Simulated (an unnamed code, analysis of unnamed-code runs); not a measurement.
# Sc_Sn in monolayer SnS2: energy, spin and levels, part 2 of 2

We look for the structure, spin, formation energy and gap states of neutral Sc_Sn in monolayer SnS2. Model: a cell of 27 host atoms with 1 Sn taken out and 1 Sc put in.

unnamed code; plane-wave PAW DFT, LDA; supercells relaxed in a periodic cell with vacuum, the primitive cell and the final single points with the Coulomb interaction cut along the normal.

So far. Step 5 (Relaxing the neutral defect): With the common shift of the atoms taken out, the largest displacement is 0.05 Å, and the sheet with its defect is 0.02 Å thicker than the perfect one. Step 6 (Energies and states on the vacuum scale): With the cut-off the largest force on the relaxed structure is 0.007 eV/Å, so the structure stays at rest.

## Step 6: Energies and states on the vacuum scale (continued)

Valence electrons by atom (Löwdin), nearest atoms first, with the excess over far atoms of the same element, which can also hold differences between inequivalent host sites (the log counts sites from 0):

| atom | distance from the centre (Å) | electrons | excess |
| --- | --- | --- | --- |
| Sc13 | 0.00 | 10.146 | - |
| S15 | 2.56 | 6.352 | 0.069 |
| S27 | 2.56 | 6.352 | 0.069 |
| S23 | 2.56 | 6.352 | 0.069 |
| S18 | 2.57 | 6.352 | 0.069 |
| S14 | 2.57 | 6.352 | 0.069 |
| S26 | 2.57 | 6.352 | 0.069 |
| Sn10 | 3.59 | 13.241 | -0.008 |

The largest moments in the atoms' spheres: S27 0.06, S23 0.06, S26 0.06, S14 0.06, S18 0.06, S15 0.06 μB.

Spin density in the ca plane at fractional y = 0.667, through the centre, with atoms of Sn and Sc within 0.45 Å of it.

Ten even steps from '0' (-2.11 × 1e-3 e/Å³) to '9' (7.74 × 1e-3 e/Å³), each cell a mean:
```
22222222222222222221123211222222222222222222
22222222222222222333211123432222222222222222
22222222222222223576421246763222222222222222
22222222222222224798521248974222222222222222
22222222222222223687422246863222222222222222
22222222222222222344321234432222222222222222
22222222222222222222111112222222222222222222
22222222222222222111100011112222222222222222
22222222222222222221100011222222222222222222
22222222222222222232211122322222222222222222
22222222222222223455322235643222222222222222
22222222222222223698522247974222222222222222
22222222222222224798421247974222222222222222
22222222222222223455321235543222222222222222
22222222222222222222222222222222222222222222
22222222222222222211134311122222222222222222
22222222222222222221123321222222222222222222
22222222222222222222222222222222222222222222
22222222222222222343322233432222222222222222
22222222222222222454322234542222222222222222
22222222222222222344322234432222222222222222
22222222222222222333222223332222222222222222
22222222222222222222222222222222222222222222
22222222222222222211134311122222222222222222
```
Columns run along c (16.0 Å, from fractional 0.26 to 0.74 of the cell), rows up along a (10.9 Å). Atoms in or near the plane, at fractional coordinates: Sn at (0.50, 0.34), Sc at (0.50, 0.67), Sn at (0.50, 0.00).

Valence density in the ca plane at fractional y = 0.667, through the centre, with atoms of Sn and Sc within 0.45 Å of it. It is the smooth field of the valence electrons, not physical close to the nuclei.

Ten steps, logarithmic in the rise over the least value, from '0' (0 e/Å³) to '9' (13 e/Å³), each cell a mean:
```
00000000000000000012589852100000000000000000
00000000000000000112345532110000000000000000
00000000000000001122222222221000000000000000
00000000000000001222211122221000000000000000
00000000000000001222211122221000000000000000
00000000000000001122222222211000000000000000
00000000000000000011367631100000000000000000
00000000000000000002578852000000000000000000
00000000000000000011478752100000000000000000
00000000000000000111245421110000000000000000
00000000000000001222211122221000000000000000
00000000000000001222211122221000000000000000
00000000000000001222221122221000000000000000
00000000000000001122233322211000000000000000
00000000000000000112467642110000000000000000
00000000000000000012589852100000000000000000
00000000000000000012579852100000000000000000
00000000000000000112345432110000000000000000
00000000000000001222222222221000000000000000
00000000000000001232211122321100000000000000
00000000000000001222211122221000000000000000
00000000000000001122233322211000000000000000
00000000000000000112367642110000000000000000
00000000000000000012589852100000000000000000
```
Columns run along c (16.0 Å, from fractional 0.26 to 0.74 of the cell), rows up along a (10.9 Å). Atoms in or near the plane, at fractional coordinates: Sn at (0.50, 0.34), Sc at (0.50, 0.67), Sn at (0.50, 0.00).

Electrostatic potential energy in the ca plane at fractional y = 0.667, through the centre, with atoms of Sn and Sc within 0.45 Å of it. With pseudopotentials it is smooth inside the atoms' cores, unlike the true potential.

Ten even steps from '0' (-22 eV) to '9' (0 eV), each cell a mean:
```
99999999999999999874079713789999999999999999
99999999999999999886201125789999999999999999
99999999999999998877654567778999999999999999
99999999999999998766777776668999999999999999
99999999999999998767777777678999999999999999
99999999999999999887643467889999999999999999
99999999999999999986200015899999999999999999
99999999999999999974000003789999999999999999
99999999999999999975000004799999999999999999
99999999999999999986310036889999999999999999
99999999999999999877765677788999999999999999
99999999999999998766787877678999999999999999
99999999999999998766777777678999999999999999
99999999999999999876521256789999999999999999
99999999999999999875026304789999999999999999
99999999999999999873099912789999999999999999
99999999999999999874069603789999999999999999
99999999999999999886300026789999999999999999
99999999999999998777655567778999999999999999
99999999999999998656777776568999999999999999
99999999999999998766777776678999999999999999
99999999999999999877532357789999999999999999
99999999999999999875124215789999999999999999
99999999999999999873089913789999999999999999
```
Columns run along c (16.0 Å, from fractional 0.26 to 0.74 of the cell; values clipped at the 3rd and 97th percentile), rows up along a (10.9 Å). Atoms in or near the plane, at fractional coordinates: Sn at (0.50, 0.34), Sc at (0.50, 0.67), Sn at (0.50, 0.00).

Formation energy from total energies, with Sn (alpha-Sn (diamond)) and Sc (hcp) as references:

| total moment (μB) | formation energy (eV) |
| --- | --- |
| 1 | -2.18 |
| 3 | -0.66 |

At the limits that the elements set: -3.37 eV (S-rich) and -2.18 eV (Sn-rich); other compounds of these elements are not counted.

## Step 7: Results

| Property | Result |
| --- | --- |
| valence top of the perfect sheet below vacuum | 6.88 eV |
| gap of the perfect sheet (LDA) | 1.45 eV |
| largest displacement, common shift taken out | 0.05 Å |
| atoms nearest to the centre | Sc 0.00, S 2.56, S 2.56, S 2.56, S 2.57, S 2.57, S 2.57 Å |
| formation energy, elements as references (LDA) | -2.18 eV |
| moment of the lowest state among those obtained | 1 μB |
| levels over 0.1 eV inside the gap, on about a quarter of the atoms or fewer | 0 |

In words: Under LDA the neutral defect costs -2.18 eV against the perfect sheet and the elements' reference phases, so it is downhill from them, lowest with the moment held at 1 μB; the state with 3 μB lies 1.52 eV higher. At the first k-point no level inside the gap and clear of its edges is confined to about a quarter of the atoms or fewer. Keep in mind: the images lie 10.9 Å apart in the plane; semilocal functionals make the gap too small and spread bound carriers; Kohn–Sham levels are not transition levels, and excitons, strong in sheets, are left out; a free-standing sheet, no substrate.

Wall times in the study that this comes from, which may hold more runs than are used here (unnamed code, cutoff 420 eV):

| run | level | formula | atoms | charge | k-mesh | hardware | runs | wall time |
| --- | --- | --- | --- | --- | --- | --- | --- | --- |
| cell relaxation | LDA | Sn | 2 | 0 | 10×10×10 | 1 thread of Arm Neoverse V2, shared host | 1 | 23 s |
| cell relaxation | LDA | Sc | 2 | 0 | 13×13×8 | 1 thread of Arm Neoverse V2, shared host | 1 | 24 s |
| cell relaxation | LDA | SnS2 | 3 | 0 | 10×10×1 | 4 threads of Intel Xeon Platinum 8259CL at 2.50GHz (Skylake/Cascade Lake), shared host | 1 | 12 s |
| SCF | LDA | SnS2 | 27 | 0 | 1×1×1 | 4 threads of Intel Xeon Platinum 8259CL at 2.50GHz (Skylake/Cascade Lake), shared host | 1 | 3.5 s |
| SCF | LDA | SnS2 | 27 | 0 | 2×2×1 | 4 threads of Intel Xeon Platinum 8259CL at 2.50GHz (Skylake/Cascade Lake), shared host | 1 | 6.6 s |
| relaxation of atoms | LDA | SnS2 | 27 | 0 | 2×2×1 | 4 threads of Intel Xeon Platinum 8259CL at 2.50GHz (Skylake/Cascade Lake), shared host | 1 | 48 s |
| SCF and bands | LDA | SnS2 | 3 | 0 | 6×6×1 | 4 threads of Intel Xeon Platinum 8259CL at 2.50GHz (Skylake/Cascade Lake), shared host | 3 | 1.6 to 3.4 s each |
| relaxation of atoms | LDA, spin-polarised | ScSn8S18 | 27 | 0 | 2×2×1 | 4 threads of Intel Xeon Platinum 8259CL at 2.50GHz (Skylake/Cascade Lake), shared host | 4 | 74 s to 2.3 min each |
| relaxation of atoms | LDA | ScSn8S18 | 27 | -1 | 2×2×1 | 4 threads of Intel Xeon Platinum 8259CL at 2.50GHz (Skylake/Cascade Lake), shared host | 3 | 46 to 77 s each |
| SCF and DOS | LDA, spin-polarised | ScSn8S18 | 27 | 0 | 2×2×1 | 4 threads of Intel Xeon Platinum 8259CL at 2.50GHz (Skylake/Cascade Lake), shared host | 2 | 2.8 to 2.9 min each |
| SCF and bands | LDA | SnS2 | 3 | 0 | 8×8×1 | 4 threads of Intel Xeon Platinum 8259CL at 2.50GHz (Skylake/Cascade Lake), shared host | 2 | 1.7 to 2.4 s each |
| relaxation of atoms | LDA | ScSn15S32 | 48 | -1 | 2×2×1 | 4 threads of Intel Xeon Platinum 8259CL at 2.50GHz (Skylake/Cascade Lake), shared host | 1 | 2.4 min |
| cell relaxation | LDA | S | 24 | 0 | 6×3×2 | 6 threads of Arm Neoverse V2, overloaded host | 1 | 7.9 min |

[Logs are printed without paths, hosts, clocks, repeated set-up lines and the standing remarks that a program may print on its own settings, such as how far it seeks lower states.]

[Hosts, paths, dates, database ids (printed as entryN), source tags and the programs' standing remarks are cut or masked in the printed files.]

[Maps of the electrostatic potential energy from the unnamed code leave out the sawtooth potential of an applied field or a dipole correction, so their vacuum need not be flat.]
